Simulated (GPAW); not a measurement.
# Se (Selenium, P3_221): the Se K absorption edge, part 2 of 3

Aim: the near-edge shape at the Se K edge of Se (Selenium, P3_221), and what the core hole does to it.

GPAW 26.7.0; X-ray absorption from dipole matrix elements to empty bands, plane-wave PAW LDA.

So far. Step 2 (Ground state of the crystal): The mesh shows a gap of 1.33 eV, so the hole is first treated in a charged cell, without the excited electron. Step 3 (Spectrum without a core hole, Se atom 1): Main maxima below 30 eV (height): 1.4 eV (2.68), 12.0 eV (0.89) and 26.6 eV (0.83). A K edge sees empty p states on the absorber.

### Step 5. Spectrum with FCH, Se atom 1

The holes are 6.6 Å apart. In GPAW the data set carries the hole's charge, so charge=0 means a charged cell and charge=-1 a neutral one. The excited electron is left out and a uniform background balances the charge. After the field has converged, empty bands are computed with the density fixed and the dipole matrix elements are summed.

xas.py reads:

```python
import numpy as np
from ase import Atoms
from ase.parallel import parprint, paropen
from gpaw import GPAW, PW, FermiDirac, Mixer, MixerDif, setup_paths
from gpaw.test import gen
setup_paths.insert(0, '.')
gen('Se', name='fch1s', xcname='LDA', corehole=(1, 0, 1), write_xml=True)
from gpaw.mpi import world
world.barrier()

atoms = Atoms('Se9',
    cell=[[-4.35517, 0, 4.94945],
     [2.177585, 3.77168786, 4.94945],
     [-2.177585, 3.77168786, -4.94945]],
    scaled_positions=[[0.90566667, 0.68866667, 0.09433333],
     [0.239, 0.022, 0.761],
     [0.57233333, 0.35533333, 0.42766667],
     [0.35011111, 0.35011111, 0.86688889],
     [0.68344444, 0.68344444, 0.53355556],
     [0.01677778, 0.01677778, 0.20022222],
     [0.91088889, 0.12788889, 0.87211111],
     [0.24422222, 0.46122222, 0.53877778],
     [0.57755556, 0.79455556, 0.20544444]],
    pbc=True)
atoms.calc = calc = GPAW(legacy_gpaw=True, mode=PW(430), xc='LDA', setups={0: 'fch1s'},
    kpts={'size': (3, 3, 3), 'gamma': True}, occupations=FermiDirac(0.02),
    charge=0, mixer=Mixer(0.1, 5, 50), maxiter=150,
    convergence={'density': 0.0001}, txt='scf.txt')
energy = atoms.get_potential_energy() + calc.get_reference_energy()
ef = calc.get_fermi_level()
out = dict(energy=energy, fermi=ef, forces=atoms.get_forces().tolist())
parprint(f'all-electron energy {energy:.4f} eV, Fermi level {ef:.4f} eV')
ev = np.array([[calc.get_eigenvalues(k, s) for k in range(len(calc.get_ibz_k_points()))] for s in range(calc.get_number_of_spins())])
out['homo'], out['lumo'], out['counts'] = ev[ev < ef].max(), ev[ev > ef].min(), sorted(set((ev < ef).sum((0, 2)).tolist()))
out['filled'] = (ev[:, 0] < ef).sum(1).tolist()

from ase.units import Ha
from gpaw.xas import dipole_matrix_elements
nb = int(calc.get_number_of_electrons() / 2) + 148
top, nb = nb, nb + 8 + nb // 12
nscf = calc.fixed_density(kpts={'size': (3, 3, 3), 'gamma': True}, nbands=nb,
    convergence={'bands': top, 'eigenstates': 1e-5}, maxiter=60, txt='nscf.txt')
cell = atoms.cell.array
ops = [cell.T @ U.T @ np.linalg.inv(cell.T) for U in nscf.wfs.kd.symmetry.op_scc]
filled = [27]  # bands filled in the ground state, by spin
E = np.arange(-6, 34, 0.1)
fwhm = np.interp(E, [4, 25], [2.33, 3.5])
Y, X, zero, highest = 0, 0, 1e9, 1e9
for spin in range(nscf.get_number_of_spins()):
    wfs = nscf.wfs
    A = dipole_matrix_elements(wfs.setups[0])
    eps = np.zeros((wfs.kd.nibzkpts, nb))
    d = np.zeros((3, A.shape[1], wfs.kd.nibzkpts, nb), complex)
    for kpt in wfs.kpt_u:
        if kpt.s == spin and 0 in kpt.P_ani:
            eps[kpt.k] = kpt.eps_n * Ha
            d[:, :, kpt.k] = (kpt.weight * wfs.nspins / 2) ** 0.5 * np.inner(A, kpt.P_ani[0])
    world.sum(eps)
    world.sum(d)
    T = np.einsum('amkn,bmkn->abkn', d, d.conj()).real
    T = sum(np.einsum('ai,ijkn,bj->abkn', R, T, R) for R in ops) / len(ops)
    empty = np.ones_like(eps, bool) & (np.arange(nb) >= filled[spin])
    zero, highest = min(zero, eps[empty].min()), min(highest, eps[:, top - 1].min())
    lines = [(eps, T, empty)] if spin == 0 else lines + [(eps, T, empty)]
for eps, T, empty in lines:
    f = np.einsum('aakn->akn', T).reshape(3, -1)
    x = eps.ravel() - zero
    w = np.interp(x, E, fwhm) / 2.35482
    g = np.exp(-0.5 * ((E[:, None] - x) / w) ** 2) / (w * (2 * np.pi) ** 0.5)
    Y = Y + (f * empty.ravel()) @ g.T
    X = X + (f * ~empty.ravel()) @ g.T
out.update(E=E.round(2).tolist(), xas=Y.tolist(), xes=X.tolist(), zero=zero, valid=highest - zero, nk=len(eps), nb=nb)
for i in range(0, len(E), 10):
    parprint(f'{E[i]:7.2f}', *(f'{v:10.3e}' for v in Y[:, i]))
import json
with paropen('out.json', 'w') as f:
    json.dump(out, f)
```

Command:

```sh
> OMP_NUM_THREADS=1 mpirun -n 4 gpaw python xas.py
```

Numbers of over 12 decimals in the logs are rounded to 6 here.

Log:

```text
Input parameters:
  convergence: {density: 0.0001}
  kpts: {gamma: True,
         size: (3, 3, 3)}
  maxiter: 150
  mixer: {backend: pulay,
          beta: 0.1,
          method: separate,
          nmaxold: 5,
          weight: 50}
  mode: {ecut: 430.0,
         name: pw}
  occupations: {fixmagmom: False,
                name: fermi-dirac,
                width: 0.02}
  setups: {0: fch1s}

Initialize ...

[... PAW data sets ...]

Reference energy: -581473.380213  # eV

Spin-paired calculation

[... convergence settings ...]
Symmetries present (total): 1
  [... symmetry matrices ...]

27 k-points: 3 x 3 x 3 Monkhorst-Pack grid
14 k-points in the irreducible part of the Brillouin zone
       k-points in crystal coordinates                weights
   0:     0.00000000    0.00000000    0.00000000          1/27
   1:     0.00000000    0.00000000    0.33333333          2/27
   2:     0.00000000    0.33333333   -0.33333333          2/27
   3:     0.00000000    0.33333333    0.00000000          2/27
   4:     0.00000000    0.33333333    0.33333333          2/27
   5:     0.33333333   -0.33333333   -0.33333333          2/27
   6:     0.33333333   -0.33333333    0.00000000          2/27
   7:     0.33333333   -0.33333333    0.33333333          2/27
   8:     0.33333333    0.00000000   -0.33333333          2/27
   9:     0.33333333    0.00000000    0.00000000          2/27
          ...
  13:     0.33333333    0.33333333    0.33333333          2/27

Wave functions: Plane wave expansion
  Cutoff energy: 430.000 eV
  Number of coefficients (min, max): 4939, 4951
  Pulay-stress correction: 0.000000 eV/Ang^3 (de/decut=0.000000)
  Using FFTW library
  Wavefunction extrapolation:
    Improved wavefunction reuse through dual PAW basis

Occupation numbers: Fermi-Dirac:
  width: 0.0200  # eV

Eigensolver
   Davidson(niter=2)

Densities:
  Coarse grid: 32*32*32 grid
  Fine grid: 64*64*64 grid
  Total Charge: 1.000000

Density mixing:
  Method: separate
  Backend: pulay
  Linear mixing parameter: 0.1
  old densities: 5
  Width of damping distribution: 1.1
  Damping of long wavelength oscillations: 50

[... Hamiltonian set-up ...]
Number of atoms: 9
Number of atomic orbitals: 36
Number of bands in calculation: 36
Number of valence electrons: 54
Bands to converge: occupied

... initialized

Initializing position-dependent things.

Density initialized from atomic densities
Creating initial wave functions:
  36 bands from LCAO basis set

                Se
                    Se

                 Se

                Se
         Se         Se

                 Se

                   Se
                Se

Atomic positions and initial magnetic moments

Positions:
   0 Se    -2.650121    2.953232    7.424175    ( 0.0000,  0.0000,  0.0000)
   1 Se    -2.650121    2.953232   -2.474725    ( 0.0000,  0.0000,  0.0000)
   2 Se    -2.650121    2.953232    2.474725    ( 0.0000,  0.0000,  0.0000)
   3 Se    -2.650121    4.590144   -0.824908    ( 0.0000,  0.0000,  0.0000)
   4 Se    -2.650121    4.590144    4.124542    ( 0.0000,  0.0000,  0.0000)
   5 Se    -0.472536    0.818456   -0.824908    ( 0.0000,  0.0000,  0.0000)
   6 Se    -5.587683    3.771688    0.824908    ( 0.0000,  0.0000,  0.0000)
   7 Se    -1.232513    3.771688    0.824908    ( 0.0000,  0.0000,  0.0000)
   8 Se    -1.232513    3.771688    5.774358    ( 0.0000,  0.0000,  0.0000)

Unit cell:
           periodic     x           y           z      points  spacing
  1. axis:    yes   -4.355170    0.000000    4.949450    32     0.1869
  2. axis:    yes    2.177585    3.771688    4.949450    32     0.1869
  3. axis:    yes   -2.177585    3.771688   -4.949450    32     0.1869

  Lengths:   6.592766   6.592766   6.592766
  Angles:  110.207118 110.207118  69.792882

Effective grid spacing dv^(1/3) = 0.1952

iter:   1   -54.101063
iter:   2   -52.439613   -1.75  -1.00
iter:   3   -51.240813   -1.90  -1.09
iter:   4   -51.094303   -2.61  -1.25
iter:   5   -51.013626   -2.65  -1.39
iter:   6   -50.993567   -3.29  -2.00
iter:   7   -50.989114c  -3.76  -2.33
iter:   8   -50.988430c  -4.22  -2.57
iter:   9   -50.988320c  -4.60  -2.84
iter:  10   -50.988301c  -5.04  -3.04
iter:  11   -50.988282c  -5.37  -3.15
iter:  12   -50.988279c  -5.68  -3.35
iter:  13   -50.988280c  -6.03  -3.66
iter:  14   -50.988278c  -6.30  -3.84
iter:  15   -50.988278c  -6.73  -4.04c
iter:  16   -50.988278c  -7.12  -4.18c
iter:  17   -50.988277c  -7.50c -4.24c

Converged after 17 iterations.

Dipole moment: (-12.601199, -11.588462, -4.928720) |e|*Ang

Energy contributions relative to reference atoms: (reference = -581473.380213)

Kinetic:        +42.234124
Potential:      -56.633714
External:        +0.000000
XC:             -36.187793
Entropy (-ST):   -0.000000
Local:           -0.400895
SIC:             +0.000000
--------------------------
Free energy:    -50.988277
Extrapolated:   -50.988277

Showing only first 2 kpts
 Kpt  Band  Eigenvalues  Occupancy
  0    25      3.92780    2.00000
  0    26      4.10646    2.00000
  0    27      5.15048    0.00000
  0    28      5.57054    0.00000

  1    25      3.55396    2.00000
  1    26      4.09039    2.00000
  1    27      5.07491    0.00000
[...]
Fermi level: 4.54315

Gap: 0.945 eV
Transition (v -> c):
  (s=0, k=0, n=26, [0.00, 0.00, 0.00]) -> (s=0, k=2, n=27, [0.00, 0.33, -0.33])
Direct/indirect transitions are different
Direct gap: 0.985 eV
Transition at: (s=0, k=1, n=26, [0.00, 0.00, 0.33])

Forces in eV/Ang:
  0 Se   -0.85728   -1.56902   -0.04254
  1 Se   -0.51103   -0.80445    0.07806
  2 Se   -0.51629   -0.80983   -0.05167
  3 Se   -0.40425    0.77121   -0.06030
  4 Se   -0.00603    0.49995    0.34140
  5 Se   -0.48839    1.43291    1.17336
  6 Se    0.71725    0.13117   -0.24121
  7 Se    0.83042   -0.13811   -0.09344
  8 Se    1.23499    0.48458   -1.10380
Scalar-relativistic atomic LDA calculation for Se (Selenium, Z=34)
Core hole in 1s state (1s occupation: 1.0)
600 radial gridpoints.
|------------------------------------------------|
|------------------------------------------------|
[... the atom generator's iteration count ...]

Energy contributions:
-------------------------
Kinetic:    +1992.176532
XC:           -74.936171
Potential:  -3877.301897
-------------------------
Total:      -1960.061536

state      eigenvalue         ekin         rmax
-----------------------------------------------
1s^1.0 :  -473.814066   594.491378        0.029
2s^2.0 :   -62.777713   119.273514        0.162
2p^6.0 :   -56.419235   117.661311        0.128
3s^2.0 :    -8.945456    28.579454        0.490
3p^6.0 :    -6.765340    26.386029        0.482
3d^10.0:    -2.900021    21.587394        0.429
4s^2.0 :    -1.105925     4.504829        1.414
4p^4.0 :    -0.649487     3.202895        1.619
-----------------------------------------------
(units: Bohr and Hartree)

Generating PAW setup
Kinetic energy of the core from tauc = 1992.701229521997
Cutoffs:
rc(s)=1.600
rc(p)=1.900
rc(d)=1.600
rc(vbar)=1.440
rc(comp)=1.600
rc(nct)=1.900

Kinetic energy of the core states: 1970.355293
Charge: 1.0
Core electrons: 27.0
Valence electrons: 6.0
Pseudo-core charge: 0.688517
Shape function alpha=3.906
Pseudo-electron charge 7.123653
state    eigenvalue         norm
--------------------------------
4s(2) :    -1.105925     1.147115
*s    :    -0.105925
4p(4) :    -0.649487     1.035227
*p    :     0.350513
*d    :     0.000000
--------------------------------

Diagonalizing with gridspacing h=0.050

state   all-electron     PAW
-------------------------------
4s:      -1.105925    -1.106630
4p:      -0.649487    -0.650084
*d:                   -0.134651
*f:                   -0.017877
-------------------------------
all-electron energy -581524.3685 eV, Fermi level 4.5431 eV
[...]
31.00  7.816e-08  7.737e-08  7.376e-08
  32.00  8.008e-08  7.871e-08  7.712e-08
  33.00  8.114e-08  8.019e-08  8.148e-08
```

It took 90 s on 4 MPI ranks of Arm Neoverse V2, shared host; peak memory 0.35 GiB.

The Se K spectrum, Se atom 1, full core hole (charged cell) (energy from the lowest empty level; intensity scaled to a mean of 1 over the first 20 eV; polarised curves are means over the symmetry-equivalent atoms):

```csv
E (eV),isotropic,ε ⊥ c,ε ∥ c
-2.0,0.16,0.17,0.14
-1.5,0.44,0.44,0.43
-1.0,0.96,0.92,1.05
-0.5,1.70,1.52,2.05
0.0,2.40,2.03,3.16
0.5,2.75,2.20,3.86
1.0,2.63,2.03,3.82
1.5,2.13,1.64,3.09
2.0,1.53,1.23,2.13
2.5,1.03,0.89,1.32
3.0,0.67,0.62,0.77
3.5,0.44,0.43,0.47
4.0,0.35,0.34,0.35
4.5,0.37,0.36,0.38
5.0,0.46,0.44,0.50
5.5,0.58,0.55,0.64
6.0,0.70,0.66,0.77
6.5,0.80,0.76,0.87
7.0,0.87,0.85,0.91
7.5,0.91,0.91,0.90
8.0,0.91,0.95,0.85
8.5,0.89,0.95,0.78
9.0,0.87,0.94,0.74
9.5,0.86,0.93,0.73
10.0,0.87,0.93,0.76
10.5,0.90,0.95,0.80
11.0,0.94,0.99,0.84
11.5,0.97,1.03,0.87
12.0,1.01,1.05,0.91
12.5,1.02,1.06,0.95
13.0,1.03,1.05,0.99
13.5,1.02,1.02,1.02
14.0,1.00,0.98,1.02
14.5,0.96,0.95,0.99
15.0,0.93,0.92,0.96
15.5,0.91,0.90,0.92
16.0,0.89,0.89,0.88
16.5,0.88,0.90,0.85
17.0,0.89,0.91,0.84
17.5,0.90,0.92,0.84
18.0,0.91,0.94,0.85
18.5,0.92,0.95,0.86
19.0,0.93,0.95,0.88
19.5,0.93,0.95,0.89
20.0,0.92,0.93,0.90
20.5,0.91,0.91,0.91
21.0,0.90,0.89,0.92
21.5,0.90,0.88,0.93
22.0,0.90,0.88,0.94
22.5,0.91,0.90,0.94
23.0,0.93,0.92,0.94
23.5,0.94,0.95,0.93
24.0,0.95,0.97,0.92
24.5,0.96,0.98,0.91
25.0,0.96,0.97,0.92
25.5,0.96,0.97,0.93
26.0,0.96,0.96,0.96
26.5,0.97,0.96,0.98
27.0,0.97,0.96,0.99
27.5,0.96,0.95,0.98
28.0,0.94,0.94,0.96
28.5,0.92,0.92,0.92
29.0,0.89,0.90,0.88
29.5,0.87,0.88,0.85
30.0,0.86,0.88,0.83
30.5,0.86,0.87,0.83
31.0,0.87,0.88,0.83
31.5,0.88,0.89,0.85
32.0,0.89,0.90,0.87
```

Main maxima below 30 eV (height): 0.6 eV (2.77), 13.0 eV (1.03) and 26.8 eV (0.97). 

### Step 6. Excitation energy, Se atom 1

With the excited electron kept in the cell the system stays neutral, and the energy difference is an excitation energy by itself. In a small cell that electron takes up a good share of the lowest empty band, or all of one, which shifts the value from the true onset.

Changed against the first core-hole run: core hole to XCH, with the smearing that suits a partly filled band.

scf.py reads:

```python
import numpy as np
from ase import Atoms
from ase.parallel import parprint, paropen
from gpaw import GPAW, PW, FermiDirac, Mixer, MixerDif, setup_paths
from gpaw.test import gen
setup_paths.insert(0, '.')
gen('Se', name='fch1s', xcname='LDA', corehole=(1, 0, 1), write_xml=True)
from gpaw.mpi import world
world.barrier()

atoms = Atoms('Se9',
    cell=[[-4.35517, 0, 4.94945],
     [2.177585, 3.77168786, 4.94945],
     [-2.177585, 3.77168786, -4.94945]],
    scaled_positions=[[0.90566667, 0.68866667, 0.09433333],
     [0.239, 0.022, 0.761],
     [0.57233333, 0.35533333, 0.42766667],
     [0.35011111, 0.35011111, 0.86688889],
     [0.68344444, 0.68344444, 0.53355556],
     [0.01677778, 0.01677778, 0.20022222],
     [0.91088889, 0.12788889, 0.87211111],
     [0.24422222, 0.46122222, 0.53877778],
     [0.57755556, 0.79455556, 0.20544444]],
    pbc=True)
atoms.calc = calc = GPAW(legacy_gpaw=True, mode=PW(430), xc='LDA', setups={0: 'fch1s'},
    kpts={'size': (3, 3, 3), 'gamma': True}, occupations=FermiDirac(0.04),
    charge=-1, mixer=Mixer(0.1, 5, 50), maxiter=150,
    convergence={'density': 0.0001}, txt='scf.txt')
energy = atoms.get_potential_energy() + calc.get_reference_energy()
ef = calc.get_fermi_level()
out = dict(energy=energy, fermi=ef, forces=atoms.get_forces().tolist())
parprint(f'all-electron energy {energy:.4f} eV, Fermi level {ef:.4f} eV')
ev = np.array([[calc.get_eigenvalues(k, s) for k in range(len(calc.get_ibz_k_points()))] for s in range(calc.get_number_of_spins())])
out['homo'], out['lumo'], out['counts'] = ev[ev < ef].max(), ev[ev > ef].min(), sorted(set((ev < ef).sum((0, 2)).tolist()))
out['filled'] = (ev[:, 0] < ef).sum(1).tolist()
import json
with paropen('out.json', 'w') as f:
    json.dump(out, f)
```

Command:

```sh
> OMP_NUM_THREADS=1 mpirun -n 4 gpaw python scf.py
```

Log:

```text
Input parameters:
  charge: -1
  convergence: {density: 0.0001}
  kpts: {gamma: True,
         size: (3, 3, 3)}
  maxiter: 150
  mixer: {backend: pulay,
          beta: 0.1,
          method: separate,
          nmaxold: 5,
          weight: 50}
  mode: {ecut: 430.0,
         name: pw}
  occupations: {fixmagmom: False,
                name: fermi-dirac,
                width: 0.04}
  setups: {0: fch1s}

Initialize ...

[...]
4s(2) :    -1.105925     1.147115
*s    :    -0.105925
4p(4) :    -0.649487     1.035227
*p    :     0.350513
*d    :     0.000000
--------------------------------

Diagonalizing with gridspacing h=0.050

state   all-electron     PAW
-------------------------------
4s:      -1.105925    -1.106630
4p:      -0.649487    -0.650084
*d:                   -0.134651
*f:                   -0.017877
-------------------------------
all-electron energy -581519.1693 eV, Fermi level 5.3456 eV
[key lines of the parts left out:]
Converged after 17 iterations.
Dipole moment: (-12.662682, -11.532554, -5.224724) |e|*Ang
Free energy:    -45.810060
Fermi level: 5.34563
```

The job ended after 13 s (4 MPI ranks; peak memory 0.23 GiB).

### Step 7. Cell without a hole, the energy reference

The cell and mesh change for the next run, so it gets a reference energy of its own.

scf.py reads:

```python
import numpy as np
from ase import Atoms
from ase.parallel import parprint, paropen
from gpaw import GPAW, PW, FermiDirac, Mixer, MixerDif, setup_paths
from gpaw.test import gen
setup_paths.insert(0, '.')
gen('Se', name='nch1s', xcname='LDA', corehole=(1, 0, 0), write_xml=True)
from gpaw.mpi import world
world.barrier()

atoms = Atoms('Se3',
    cell=[[4.35517, 0, 0],
     [-2.177585, 3.77168786, 0],
     [0, 0, 4.94945]],
    scaled_positions=[[0.783, 0.783, 0.5],
     [0, 0.217, 0.83333333],
     [0.217, 0, 0.16666667]],
    pbc=True)
atoms.calc = calc = GPAW(legacy_gpaw=True, mode=PW(430), xc='LDA', setups={0: 'nch1s'},
    kpts={'size': (5, 5, 4), 'gamma': True}, occupations=FermiDirac(0.02),
    charge=0, mixer=Mixer(0.1, 5, 50), maxiter=150,
    convergence={'density': 0.0001}, txt='scf.txt')
energy = atoms.get_potential_energy() + calc.get_reference_energy()
ef = calc.get_fermi_level()
out = dict(energy=energy, fermi=ef, forces=atoms.get_forces().tolist())
parprint(f'all-electron energy {energy:.4f} eV, Fermi level {ef:.4f} eV')
ev = np.array([[calc.get_eigenvalues(k, s) for k in range(len(calc.get_ibz_k_points()))] for s in range(calc.get_number_of_spins())])
out['homo'], out['lumo'], out['counts'] = ev[ev < ef].max(), ev[ev > ef].min(), sorted(set((ev < ef).sum((0, 2)).tolist()))
out['filled'] = (ev[:, 0] < ef).sum(1).tolist()
import json
with paropen('out.json', 'w') as f:
    json.dump(out, f)
```

Log:

```text
Input parameters:
  convergence: {density: 0.0001}
  kpts: {gamma: True,
         size: (5, 5, 4)}
  maxiter: 150
  mixer: {backend: pulay,
          beta: 0.1,
          method: separate,
          nmaxold: 5,
          weight: 50}
  mode: {ecut: 430.0,
         name: pw}
  occupations: {fixmagmom: False,
                name: fermi-dirac,
                width: 0.02}
  setups: {0: nch1s}

Initialize ...

[...]
4s(2) :    -0.642093     1.095786
*s    :     0.357907
4p(4) :    -0.244602     1.027373
*p    :     0.755398
*d    :     0.000000
--------------------------------

Diagonalizing with gridspacing h=0.050

state   all-electron     PAW
-------------------------------
4s:      -0.642093    -0.642657
4p:      -0.244602    -0.244988
*d:                    0.040490
*f:                    0.073581
-------------------------------
all-electron energy -198063.7462 eV, Fermi level 4.8080 eV
[key lines of the parts left out:]
Converged after 22 iterations.
Dipole moment: (0.000000, 0.000000, -0.000000) |e|*Ang
Free energy:    -12.225254
Fermi level: 4.80804
```

Elapsed: 7.9 s, on 4 MPI ranks; peak memory 0.17 GiB.

[end of part 2 of 3]

[Banner, clock and machine lines of the logs are left out without a mark of their own.]

[Logs are printed without paths, hosts, clocks, repeated set-up lines and the standing remarks that a program may print on its own settings, such as how far it seeks lower states.]

[Hosts, paths, dates, database ids (printed as entryN), source tags and the programs' standing remarks are cut or masked in the printed files.]

[Lists of maxima count a maximum above −3 eV only where it reaches 4 % of the highest in the window and stands out from its surroundings by 2 % of it (1.5 % where it reaches 55 %); shoulders and weaker maxima are passed over, and of the rest the first, up to two pre-edge ones and the few strongest are named.]
